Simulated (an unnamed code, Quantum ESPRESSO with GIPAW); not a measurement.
# 19F and 43Ca NMR of KCaF3, calculated, part 2 of 2

The task is to compute the NMR parameters of KCaF3 site by site.

Quantum ESPRESSO with GIPAW; PBEsol.

So far. Step 3 (Magnetic response): In this run the largest span is that of F(1) (site symmetry 1), with principal values 159.6, 181.5 and 358.2 ppm.

**4. Field gradients**

Level of this step: DFT, PBEsol, plane-wave PAW, default files, scalar-relativistic, field gradients (unnamed code).

43Ca and 39K have a quadrupole moment, which couples to the field gradient and broadens the lines. The gradient is a property of the ground-state density and needs no response; it is taken from a second code that counts the whole PAW charge. C_Q = eQV_zz/h, with Q = -0.0408 barn for 43Ca, 0.0603 barn for 39K.

This step: DFT, PBEsol, plane-wave PAW, default files (PAW set soft_2), scalar-relativistic, field gradients (unnamed code), on the same atoms.

File input.yaml:

```yaml
crystal:
  lattice:
    - [6.224743, 0.0, 0.0]
    - [0.0, 8.874099, 0.0]
    - [-0.042936, 0.0, 6.272499]
  atoms:
    - { symbol: Ca, position: [0.5, 0.0, 0.5] }
    - { symbol: Ca, position: [0.5, 0.5, 0.5] }
    - { symbol: Ca, position: [0.0, 0.0, 0.0] }
    - { symbol: Ca, position: [0.0, 0.5, 0.0] }
    - { symbol: K, position: [0.492603044, 0.75, 0.0363903605] }
    - { symbol: K, position: [0.507396956, 0.25, 0.9636096395] }
    - { symbol: K, position: [1.008014843, 0.75, 0.538158714] }
    - { symbol: K, position: [-0.008014843, 0.25, 0.461841286] }
    - { symbol: F, position: [0.790740557, 0.0391637433, 0.709538976] }
    - { symbol: F, position: [0.209259443, 0.9608362567, 0.290461024] }
    - { symbol: F, position: [0.209259443, 0.5391637433, 0.290461024] }
    - { symbol: F, position: [0.790740557, 0.4608362567, 0.709538976] }
    - { symbol: F, position: [0.2897496863, 0.960472362, 0.7895918689] }
    - { symbol: F, position: [0.7102503137, 0.039527638, 0.2104081311] }
    - { symbol: F, position: [0.7102503137, 0.460472362, 0.2104081311] }
    - { symbol: F, position: [0.2897496863, 0.539527638, 0.7895918689] }
    - { symbol: F, position: [0.5738246967, 0.75, 0.4725670824] }
    - { symbol: F, position: [0.4261753033, 0.25, 0.5274329176] }
    - { symbol: F, position: [0.9259640717, 0.75, 0.97271043] }
    - { symbol: F, position: [0.0740359283, 0.25, 0.02728957] }
kpoints:
  mp_grid: { grid: [3, 2, 3] }
scf:
  occupations: { method: fixed }
hamiltonian:
  xc: pbesol
  pseudopotentials: { kind: paw, frozen_core: stored }
output:
  forces: false
  stress: false
  efg: { quadrupole_moments_barn: { Ca: -0.0408, K: 0.0603 } }
```

Started as:

```console
$ dft run input.yaml --threads 4 --pin off --max-ram 16384MiB --backend cpu --events-out ev --progress --plain --runs-dir out
```

The log of the run:

```text
[... set-up, SCF cycles and energies left out ...]
--- PAW observables at the nuclei: V_zz in 10²¹ V/m², potentials from the cell's mean, atoms counted from 1 ---
  atom   1  Ca V_zz =    +0.555034   η = 0.7558   by run symmetry: allowed   C_q = -0.5476 MHz
  atom   2  Ca V_zz =    +0.555034   η = 0.7558   by run symmetry: allowed   C_q = -0.5476 MHz
  atom   3  Ca V_zz =    +0.475256   η = 0.4746   by run symmetry: allowed   C_q = -0.4689 MHz
  atom   4  Ca V_zz =    +0.475256   η = 0.4746   by run symmetry: allowed   C_q = -0.4689 MHz
  atom   5  K  V_zz =    -0.964368   η = 0.4648   by run symmetry: allowed   C_q = -1.4061 MHz
  atom   6  K  V_zz =    -0.964368   η = 0.4648   by run symmetry: allowed   C_q = -1.4061 MHz
  atom   7  K  V_zz =    -0.903543   η = 0.4406   by run symmetry: allowed   C_q = -1.3174 MHz
  atom   8  K  V_zz =    -0.903543   η = 0.4406   by run symmetry: allowed   C_q = -1.3174 MHz
  atom   9  F  V_zz =    +1.311426   η = 0.2679   by run symmetry: allowed
  atom  10  F  V_zz =    +1.311426   η = 0.2679   by run symmetry: allowed
  atom  11  F  V_zz =    +1.311426   η = 0.2679   by run symmetry: allowed
  atom  12  F  V_zz =    +1.311426   η = 0.2679   by run symmetry: allowed
  atom  13  F  V_zz =    +1.446129   η = 0.2810   by run symmetry: allowed
  atom  14  F  V_zz =    +1.446129   η = 0.2810   by run symmetry: allowed
  atom  15  F  V_zz =    +1.446129   η = 0.2810   by run symmetry: allowed
  atom  16  F  V_zz =    +1.446129   η = 0.2810   by run symmetry: allowed
  atom  17  F  V_zz =    +1.505624   η = 0.0993   by run symmetry: allowed
  atom  18  F  V_zz =    +1.505624   η = 0.0993   by run symmetry: allowed
  atom  19  F  V_zz =    +1.507530   η = 0.1876   by run symmetry: allowed
  atom  20  F  V_zz =    +1.507530   η = 0.1876   by run symmetry: allowed
[the lines on potentials at the nuclei are left out]
```

Run time: 5.9 s. Hardware: 4 threads of Arm Neoverse V1, shared host; peak memory 1 GiB; 23 s of CPU time.

Among nuclei of half-integer spin the second-order effect is largest for 39K on K(1) (spin 3/2, C_Q -1.41 MHz): at 9.4 T it moves the centre of gravity of the MAS line by -152 ppm from δ_iso, and by a quarter of that at twice the field, by δ_Q = −(3/40)(C_Q/ν0)²(1 + η²/3)[I(I+1) − 3/4]/[I²(2I−1)²] × 10⁶ ppm with ν0 = 18.7 MHz.

**5. NMR parameters by site**

Spectra are read against a reference compound, and shifts rise as shieldings fall. A slope other than one corrects for the functional's tendency to overstate or understate differences of shielding.

Shifts follow from reference lines fitted to measured solids with this functional and these files. 19F bound to cations with low empty d or f shells (Ca, Sc, Ti, La and kin; for O also their heavier kin), which semilocal functionals deshield too much: δ = (44.2 − σ) / 1.409, zero at CFCl3, fitted to 5 measured values, from CaF2, LaF3 and ScF3, with a scatter of 5.3 ppm r.m.s., on σ without the shape term; 43Ca: δ = (1116 − σ) / 1.218, zero at aqueous Ca2+, fitted to 5 measured values, from CaCl2, CaCrO4, Ca(OH)2, CaSO4·2H2O and CaO, with a scatter of 6.0 ppm r.m.s., with σ taken with the shape term of a sphere (7.5 ppm here). Kinds of site that fitted badly were split off after the misses were seen, so the scatter is that of the points kept.

Covalently bonded atoms count as neighbours within 1.18 times the sum of their radii. Otherwise a cation's neighbours lie within 1.2 times its shortest bond (1.3 for large cations, each anion's radius taken off where they differ), and an anion's are the cations that count it.

```tsv
site	atom no.	atoms in cell	surroundings	bonds (Å)	δ_iso (ppm)	C_Q (MHz)	η_Q
Ca(1)	1	2	CaF6	2.26 to 2.27	12	-0.55	0.76
Ca(2)	3	2	CaF6	2.26 to 2.27	12	-0.47	0.47
K(1)	5	2	KF9	2.73 to 3.55	-	-1.41	0.46
K(2)	7	2	KF9	2.73 to 3.55	-	-1.32	0.44
F(1)	9	4	bound to Ca2K3	2.26 to 3.10	-134.0	-	-
F(2)	13	4	bound to Ca2K3	2.27 to 3.10	-136.5	-	-
F(3)	17	2	bound to Ca2K3	2.27 to 3.55	-134.4	-	-
F(4)	19	2	bound to Ca2K3	2.27 to 3.55	-134.3	-	-
```

The 2 Ca sites spread over 0 ppm in shielding, from Ca(2) (least shielded) to Ca(1). The 2 K sites spread over 0.2 ppm in shielding, from K(1) (least shielded) to K(2). The 4 F sites spread over 3.5 ppm in shielding, from F(1) (least shielded) to F(2).

Simulated spectrum: 19F MAS at 25 kHz, 9.4 T (376.7 MHz), lines broadened by 2 ppm; rigid lattice, with dipolar and J couplings left out. Its lines over 1.5 % of the strongest:

```tsv
δ (ppm)	area
-67.8	0.14
-70.1	0.07
-134.2	1.00
-136.5	0.50
-200.5	0.10
-202.9	0.05
-266.9	0.03
```

Spinning sidebands lie 66.4 ppm apart.

At this broadening the 4 sites give 1 resolved isotropic line.

Simulated spectrum, 43Ca fast MAS, 11.7 T (33.6 MHz), central transition to second order, lines broadened by 3 ppm; rigid lattice, with dipolar and J couplings and satellite transitions left out: a single narrow line at 11 ppm.

**6. Outcome**

```
19F shift                        : -134.0, -134.3, -134.4, -136.5 ppm
43Ca shift                       : 12, 12 ppm
43Ca size of C_Q                 : 0.47, 0.55 MHz
39K shielding without shape term : 1210.0, 1210.3 ppm
39K size of C_Q                  : 1.41, 1.32 MHz
```

In words: 19F has 4 sites, in the ratio 2:1:1:2: F(1) (bound to Ca2K3) at a shift of -134.0, F(4) (bound to Ca2K3) at a shift of -134.3, F(3) (bound to Ca2K3) at a shift of -134.4 and F(2) (bound to Ca2K3) at a shift of -136.5 ppm. The closest two lie 0.12 ppm apart, less than the scatter of the reference line; errors within one crystal cancel in part, but their order is not certain. 43Ca has 2 sites, in the ratio 1:1: Ca(2) (CaF6) at a shift of 12 and Ca(1) (CaF6) at a shift of 12 ppm. The closest two lie 0.19 ppm apart, less than the scatter of the reference line; errors within one crystal cancel in part, but their order is not certain. No sound run at another cutoff or mesh is at hand, so convergence rests on the f-sum rule and on experience with these files. Semilocal functionals place the empty 3d states of Ca too low, which is known to deshield neighbouring F too much. This build of gipaw.x prints that it is not audited and that its numbers are no references by themselves. It also reports spline_ps as false although the input sets it; why was not traced. The field gradients use PAW files made for PBE.

[Banner, clock, file and message-heading lines were taken out of the pw.x and gipaw.x logs.]

[Logs are printed without paths, hosts, clocks, repeated set-up lines and the standing remarks that a program may print on its own settings, such as how far it seeks lower states.]

[Hosts, paths, dates, database ids (printed as entryN), source tags and the programs' standing remarks are cut or masked in the printed files.]

[Where no reference line passes its bar on scatter, no shift is given, so a measured shift of this compound may stand uncompared.]

[This study's Quantum ESPRESSO runs used a patched development version (8.0dev).]
